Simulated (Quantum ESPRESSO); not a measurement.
# The valence band of TlClO3 as photoemission sees it, part 14 of 19

Wanted: projected DOS of TlClO3, weighted into photoemission and X-ray emission spectra, at several levels of theory.

Quantum ESPRESSO 7.5; DFT, PBEsol, plane waves, ultrasoft GBRV pseudopotentials, scalar-relativistic (the session's first sound run).

So far. Step 10 (With LDA: self-consistent run): At this level the gap is 4.10 eV on the k-mesh of the self-consistent run, which can miss the band edges. Step 13 (With LDA: bands): At this level the gap is 4.10 eV on the path.

## Step 14: Another try: self-consistent run

In this try the input is made faulty on purpose, to show what that does.

This step: DFT, PBEsol, plane waves, ultrasoft GBRV pseudopotentials, scalar-relativistic; changed: ecutwfc = 12.0 (Quantum ESPRESSO 7.5).

The input, scf.in:

```
&control
  calculation = 'scf'
  prefix = 'pes'
  outdir = './tmp'
  pseudo_dir = './pp'
  tprnfor = .true.
  tstress = .true.
/
&system
  ibrav = 0
  nat = 5
  ntyp = 3
  ecutwfc = 12.0
  ecutrho = 48.0
  occupations = 'smearing'
  nbnd = 33
  smearing = 'fd'
  degauss = 0.00147
/
&electrons
  conv_thr = 3e-08
  mixing_beta = 0.5
  electron_maxstep = 60
/
ATOMIC_SPECIES
Tl 204.3800 tl_pbesol_v1.2.uspp.F.UPF
Cl 35.4500 cl_pbesol_v1.4.uspp.F.UPF
O 15.9990 o_pbesol_v1.2.uspp.F.UPF
CELL_PARAMETERS angstrom
 3.058187764 1.765645529 2.908599315
 -3.058187764 1.765645529 2.908599315
 0.000000000 -3.531291058 2.908599315
ATOMIC_POSITIONS crystal
Tl 0.999344000 0.999344000 0.999344000
Cl 0.511158000 0.511158000 0.511158000
O 0.444228000 0.841042000 0.444228000
O 0.444228000 0.444228000 0.841042000
O 0.841042000 0.444228000 0.444228000
K_POINTS automatic
6 6 6 0 0 0
```

On the command line:

```bash
$ OMP_NUM_THREADS=1 mpirun -n 4 pw.x -nk 4 -in scf.in > scf.out
```

The log of the run:

```text
[banner, memory and clock lines left out]
Program PWSCF v.7.5 starts

          URL

     Message from routine setup:
     using ibrav=0 with symmetry is DISCOURAGED, use correct ibrav instead

     G-vector sticks info

     bravais-lattice index     =            0
     lattice parameter (alat)  =       8.6454  a.u.
     unit-cell volume          =     635.9155 (a.u.)^3
     number of atoms/cell      =            5
     number of atomic types    =            3
     number of electrons       =        38.00
     number of Kohn-Sham states=           33
     kinetic-energy cutoff     =      12.0000  Ry
     charge density cutoff     =      48.0000  Ry
     scf convergence threshold =      3.0E-08
     mixing beta               =       0.5000
     number of iterations used =            8  plain     mixing
     Exchange-correlation= SLA  PW   PSX  PSC
                           (   1   4  10   8   0   0   0)

     celldm(1)=   8.645361  celldm(2)=   0.000000  celldm(3)=   0.000000
     celldm(4)=   0.000000  celldm(5)=   0.000000  celldm(6)=   0.000000

     crystal axes: (cart. coord. in units of alat)
               a(1) = (   0.668467   0.385940   0.635769 )
               a(2) = (  -0.668467   0.385940   0.635769 )
               a(3) = (   0.000000  -0.771879   0.635769 )

     reciprocal axes: (cart. coord. in units 2 pi/alat)
               b(1) = (  0.747980  0.431847  0.524299 )
               b(2) = ( -0.747980  0.431847  0.524299 )
               b(3) = (  0.000000 -0.863693  0.524299 )

     PseudoPot. # 1 for Tl read from file:
     ./pp/tl_pbesol_v1.2.uspp.F.UPF
     Pseudo is Ultrasoft + core correction, Zval = 13.0
     Generated by new atomic code, or converted to UPF format
     Using radial grid of  899 points,  6 beta functions with:
                l(1) =   0
                l(2) =   0
                l(3) =   1
                l(4) =   1
                l(5) =   2
                l(6) =   2
     Q(r) pseudized with  6 coefficients,  rinner =    1.100   1.100   1.100
                                                       1.100   1.100

     PseudoPot. # 2 for Cl read from file:
     ./pp/cl_pbesol_v1.4.uspp.F.UPF
     Pseudo is Ultrasoft + core correction, Zval =  7.0
     Generated by new atomic code, or converted to UPF format
     Using radial grid of  909 points,  6 beta functions with:
                l(1) =   0
                l(2) =   0
                l(3) =   1
                l(4) =   1
                l(5) =   2
                l(6) =   2
     Q(r) pseudized with  8 coefficients,  rinner =    1.300   1.300   1.300
                                                       1.300   1.300

     PseudoPot. # 3 for O  read from file:
     ./pp/o_pbesol_v1.2.uspp.F.UPF
     Pseudo is Ultrasoft + core correction, Zval =  6.0
     Generated by new atomic code, or converted to UPF format
     Using radial grid of  737 points,  5 beta functions with:
                l(1) =   0
                l(2) =   0
                l(3) =   1
                l(4) =   1
                l(5) =   2
     Q(r) pseudized with  8 coefficients,  rinner =    0.900   0.900   0.900
                                                       0.900   0.900

     atomic species   valence    mass     pseudopotential
     Tl               13.00   204.38000     Tl( 1.00)
     Cl                7.00    35.45000     Cl( 1.00)
     O                 6.00    15.99900     O ( 1.00)

      6 Sym. Ops. (no inversion) found

   Cartesian axes

     site n.     atom                  positions (alat units)
         1        Tl     tau(   1) = (   0.0000000  -0.0000000   1.9060570  )
         2        Cl     tau(   2) = (   0.0000000   0.0000000   0.9749359  )
         3        O      tau(   3) = (  -0.2652570   0.1531462   1.0995619  )
         4        O      tau(   4) = (   0.0000000  -0.3062924   1.0995619  )
         5        O      tau(   5) = (   0.2652570   0.1531462   1.0995619  )

     number of k points=    32  Fermi-Dirac smearing, width (Ry)=  0.0015
                       cart. coord. in units 2pi/alat
        k(    1) = (   0.0000000   0.0000000   0.0000000), wk =   0.0092593
        k(    2) = (   0.0000000  -0.1439489   0.0873832), wk =   0.0555556
        k(    3) = (   0.0000000  -0.2878977   0.1747664), wk =   0.0555556
        k(    4) = (   0.0000000   0.4318466  -0.2621496), wk =   0.0277778
        k(    5) = (  -0.1246634  -0.0719744   0.1747664), wk =   0.0555556
        k(    6) = (  -0.1246634  -0.2159233   0.2621496), wk =   0.1111111
        k(    7) = (  -0.1246634   0.5038210  -0.1747664), wk =   0.1111111
        k(    8) = (  -0.1246634   0.3598722  -0.0873832), wk =   0.1111111
        k(    9) = (  -0.1246634   0.2159233   0.0000000), wk =   0.0555556
        k(   10) = (  -0.2493267  -0.1439489   0.3495327), wk =   0.0555556
        k(   11) = (  -0.2493267   0.5757955  -0.0873832), wk =   0.1111111
        k(   12) = (  -0.2493267   0.4318466  -0.0000000), wk =   0.0555556
        k(   13) = (   0.3739901   0.2159233  -0.5242991), wk =   0.0277778
        k(   14) = (  -0.0000000  -0.0000000   0.2621496), wk =   0.0185185
        k(   15) = (  -0.0000000  -0.1439489   0.3495327), wk =   0.0555556
        k(   16) = (  -0.0000000   0.5757955  -0.0873832), wk =   0.0555556
[...]
k(   25) = (   0.4986535  -0.0000000  -0.2621496), wk =   0.0555556
        k(   26) = (   0.3739901   0.2159233  -0.2621496), wk =   0.0555556
        k(   27) = (  -0.0000000  -0.0000000   0.5242991), wk =   0.0185185
        k(   28) = (  -0.0000000   0.7197443   0.0873832), wk =   0.0555556
        k(   29) = (  -0.0000000   0.5757955   0.1747664), wk =   0.0555556
        k(   30) = (   0.6233169   0.3598722  -0.3495327), wk =   0.0555556
        k(   31) = (   0.6233169   0.2159233  -0.2621496), wk =   0.0555556
        k(   32) = (   0.0000000   0.0000000  -0.7864487), wk =   0.0092593

     Dense  grid:     3571 G-vectors     FFT dimensions: (  20,  20,  20)

     Check: negative core charge=   -0.002379

     Initial potential from superposition of free atoms

     starting charge      37.9956, renormalised to      38.0000

     negative rho (up, down):  6.148E-02 0.000E+00
     Starting wfcs are   25 randomized atomic wfcs +    8 random wfcs

     per-process dynamical memory:    13.3 Mb

     Self-consistent Calculation

     iteration #  1     ecut=    12.00 Ry     beta= 0.50
     Davidson diagonalization with overlap
     ethr =  1.00E-02,  avg # of iterations =  7.0

     negative rho (up, down):  5.984E-02 0.000E+00

     total energy              =    -269.21233947 Ry
[...]
estimated scf accuracy    <       0.03547183 Ry

     iteration #  4     ecut=    12.00 Ry     beta= 0.50
     Davidson diagonalization with overlap
     ethr =  9.33E-05,  avg # of iterations =  2.7

     negative rho (up, down):  6.258E-02 0.000E+00

     total energy              =    -269.36340266 Ry
     estimated scf accuracy    <       0.00048081 Ry

     iteration #  5     ecut=    12.00 Ry     beta= 0.50
     Davidson diagonalization with overlap
     ethr =  1.27E-06,  avg # of iterations =  8.5

     negative rho (up, down):  6.268E-02 0.000E+00

     total energy              =    -269.36350186 Ry
     estimated scf accuracy    <       0.00005817 Ry

     iteration #  6     ecut=    12.00 Ry     beta= 0.50
     Davidson diagonalization with overlap
     ethr =  1.53E-07,  avg # of iterations =  2.0

     negative rho (up, down):  6.269E-02 0.000E+00

     total energy              =    -269.36350716 Ry
     estimated scf accuracy    <       0.00000410 Ry

     iteration #  7     ecut=    12.00 Ry     beta= 0.50
     Davidson diagonalization with overlap
     ethr =  1.08E-08,  avg # of iterations =  2.0

     negative rho (up, down):  6.270E-02 0.000E+00

     total energy              =    -269.36350818 Ry
     estimated scf accuracy    <       0.00000035 Ry

     iteration #  8     ecut=    12.00 Ry     beta= 0.50
     Davidson diagonalization with overlap
     ethr =  9.11E-10,  avg # of iterations =  2.2

     negative rho (up, down):  6.271E-02 0.000E+00

     End of self-consistent calculation

          k = 0.0000 0.0000 0.0000 (   439 PWs)   bands (ev):

   -22.9388 -19.2518 -19.2518  -9.8122  -5.3011  -5.3011  -5.2373  -5.2228
    -5.2228  -4.0223  -4.0223  -3.9004   0.3098   1.0701   1.0701   2.5762
     2.5762   2.9126   3.5664   8.8224   9.8470   9.8470  11.5809  11.5809
    11.7791  13.3600  13.3600  13.8877  16.7768  16.7768  16.9593  17.9963
    19.1287

          k = 0.0000-0.1439 0.0874 (   443 PWs)   bands (ev):

   -22.9225 -19.2745 -19.2515  -9.8384  -5.2969  -5.2897  -5.2470  -5.2253
    -5.2201  -4.1586  -4.0470  -3.6761  -0.0299   1.0865   1.3229   2.3124
     2.5172   2.9952   3.4259   8.5803   9.4802   9.9530  10.9064  11.5607
    11.9481  13.4639  13.7173  14.7436  15.9471  16.6104  16.6763  18.4594
    19.2512

          k = 0.0000-0.2879 0.1748 (   452 PWs)   bands (ev):

   -22.9151 -19.3400 -19.2847  -9.8554  -5.2921  -5.2854  -5.2529  -5.2299
    -5.2002  -4.2968  -4.1686  -3.5710  -0.4602   0.9976   1.4972   2.0706
     2.6883   3.0456   3.2950   7.5653   9.6526  10.0832  10.1803  11.3786
    11.6646  13.8093  14.1630  15.1335  15.9783  16.2908  16.8796  18.5624
    19.3228

          k = 0.0000 0.4318-0.2621 (   446 PWs)   bands (ev):

   -22.8742 -19.3417 -19.2622  -9.8783  -5.3037  -5.2753  -5.2509  -5.2320
    -5.1828  -4.3087  -4.1210  -3.3992  -0.5514   1.0973   1.5796   2.1733
     3.0995   3.1119   3.6152   7.0743   9.6075  10.1890  10.3674  11.3336
    11.3738  14.1304  14.3734  15.2482  15.6717  16.1496  17.8037  18.9420
    19.0073

          k =-0.1247-0.0720 0.1748 (   447 PWs)   bands (ev):

[...]
19.1829

          k =-0.1247-0.2159 0.2621 (   452 PWs)   bands (ev):

[...]
19.0377

          k =-0.1247 0.5038-0.1748 (   449 PWs)   bands (ev):

[...]
19.2343

          k =-0.1247 0.3599-0.0874 (   445 PWs)   bands (ev):

[...]
18.9178

          k =-0.1247 0.2159 0.0000 (   443 PWs)   bands (ev):

[...]
19.0373

          k =-0.2493-0.1439 0.3495 (   449 PWs)   bands (ev):

[...]
19.5187

          k =-0.2493 0.5758-0.0874 (   445 PWs)   bands (ev):

[...]
19.0271

          k =-0.2493 0.4318-0.0000 (   446 PWs)   bands (ev):

[...]
18.8310

          k = 0.3740 0.2159-0.5243 (   444 PWs)   bands (ev):

[...]
18.8606

          k =-0.0000-0.0000 0.2621 (   450 PWs)   bands (ev):

[...]
18.8174

          k =-0.0000-0.1439 0.3495 (   447 PWs)   bands (ev):

[...]
19.3199

          k =-0.0000 0.5758-0.0874 (   455 PWs)   bands (ev):

[...]
19.2370

          k =-0.0000 0.4318-0.0000 (   449 PWs)   bands (ev):

[...]
k =-0.0000 0.2879 0.0874 (   443 PWs)   bands (ev):

[...]
k =-0.1247-0.0720 0.4369 (   458 PWs)   bands (ev):

[...]
k =-0.1247 0.6478 0.0000 (   447 PWs)   bands (ev):

[...]
k =-0.1247 0.5038 0.0874 (   445 PWs)   bands (ev):

[...]
k =-0.1247 0.3599 0.1748 (   445 PWs)   bands (ev):

[...]
k = 0.4987 0.2879-0.4369 (   441 PWs)   bands (ev):

[...]
k = 0.4987 0.1439-0.3495 (   441 PWs)   bands (ev):

[...]
k = 0.4987-0.0000-0.2621 (   446 PWs)   bands (ev):

[...]
18.8862

          k = 0.3740 0.2159-0.2621 (   449 PWs)   bands (ev):

[...]
19.6519

          k =-0.0000-0.0000 0.5243 (   444 PWs)   bands (ev):

[...]
20.0942

          k =-0.0000 0.7197 0.0874 (   448 PWs)   bands (ev):

[...]
20.3964

          k =-0.0000 0.5758 0.1748 (   444 PWs)   bands (ev):

[...]
19.4455

          k = 0.6233 0.3599-0.3495 (   455 PWs)   bands (ev):

[...]
20.5085

          k = 0.6233 0.2159-0.2621 (   442 PWs)   bands (ev):

   -22.8261 -19.3353 -19.2974 -10.0497  -5.3054  -5.2734  -5.2455  -5.1742
    -5.1617  -3.9453  -3.7453  -3.5037  -0.1321   0.7644   1.6767   2.3882
     2.6857   3.4130   3.8514   7.9316   8.4478   8.5937   9.9681  10.3139
    10.8093  14.2745  14.8334  16.2950  16.6798  18.0937  18.4186  19.5358
    19.7535

          k = 0.0000 0.0000-0.7864 (   462 PWs)   bands (ev):

   -22.8659 -19.3814 -19.3814 -10.1701  -5.2692  -5.2692  -5.2482  -5.1534
    -5.1534  -3.9287  -3.9287  -3.7297   0.3661   0.3661   0.9132   2.2689
     2.2689   3.1994   3.6317   7.3067   7.9179   7.9179  10.2240  10.2240
    10.3383  14.8008  15.3076  15.8002  15.8002  18.8115  18.8115  19.4607
    21.4056

     the Fermi energy is     4.8264 ev

!    total energy              =    -269.36350829 Ry
     estimated scf accuracy    <       0.00000002 Ry
     smearing contrib. (-TS)   =       0.00000000 Ry
     internal energy E=F+TS    =    -269.36350829 Ry

     The total energy is F=E-TS. E is the sum of the following terms:
     one-electron contribution =     -83.68949241 Ry
     hartree contribution      =      62.23947478 Ry
     xc contribution           =     -91.55407535 Ry
     ewald contribution        =    -156.35941531 Ry

     convergence has been achieved in   8 iterations

     negative rho (up, down):  6.271E-02 0.000E+00

     Forces acting on atoms (cartesian axes, Ry/au):

     atom    1 type  1   force =    -0.00000000   -0.00000000   -0.01120769
     atom    2 type  2   force =     0.00000000   -0.00000000   -0.12358727
     atom    3 type  3   force =    -0.08518560    0.04918193    0.04493165
     atom    4 type  3   force =     0.00000000   -0.09836385    0.04493165
     atom    5 type  3   force =     0.08518560    0.04918193    0.04493165

     Total force =     0.224683     Total SCF correction =     0.000293

     Computing stress (Cartesian axis) and pressure

     negative rho (up, down):  6.271E-02 0.000E+00
          total   stress  (Ry/bohr**3)                   (kbar)     P=    -1752.82
  -0.01150209   0.00000000  -0.00000000        -1692.02        0.00       -0.00
   0.00000000  -0.01150209  -0.00000000            0.00    -1692.02       -0.00
   0.00000000   0.00000000  -0.01274214            0.00        0.00    -1874.43

     XML data file, charge density, pseudopotentials, collected wavefunctions

                                        0.00s GPU  (     284 calls)
```

It took 2.3 s on 4 MPI ranks of Arm Neoverse V2, shared host.

Residual by cycle:

cycle, log10 residual and a bar from the least value:
```
        1        1.3 ##############################
        2        0.4 ###########################
        3       -0.3 ########################
        4       -2.2 #################
        5       -3.1 #############
        6       -4.3 #########
        7       -5.3 #####
        8       -6.6
```

The SCF loop closed, but a setting was changed on purpose, so the numbers serve as a test and not as the result.

The fault put into the input: a cutoff far too low (ecutwfc = 12.0).

(Continued in part 15 of 19.)

[Logs are printed without paths, hosts, clocks, repeated set-up lines and the standing remarks that a program may print on its own settings, such as how far it seeks lower states.]

[Hosts, paths, dates, database ids (printed as entryN), source tags and the programs' standing remarks are cut or masked in the printed files.]

[Maps of the electrostatic potential energy from the unnamed code leave out the sawtooth potential of an applied field or a dipole correction, so their vacuum need not be flat; work functions include it.]

[Peak lists hold at most the 14 tallest peaks of each spectrum; further lines can be left out.]
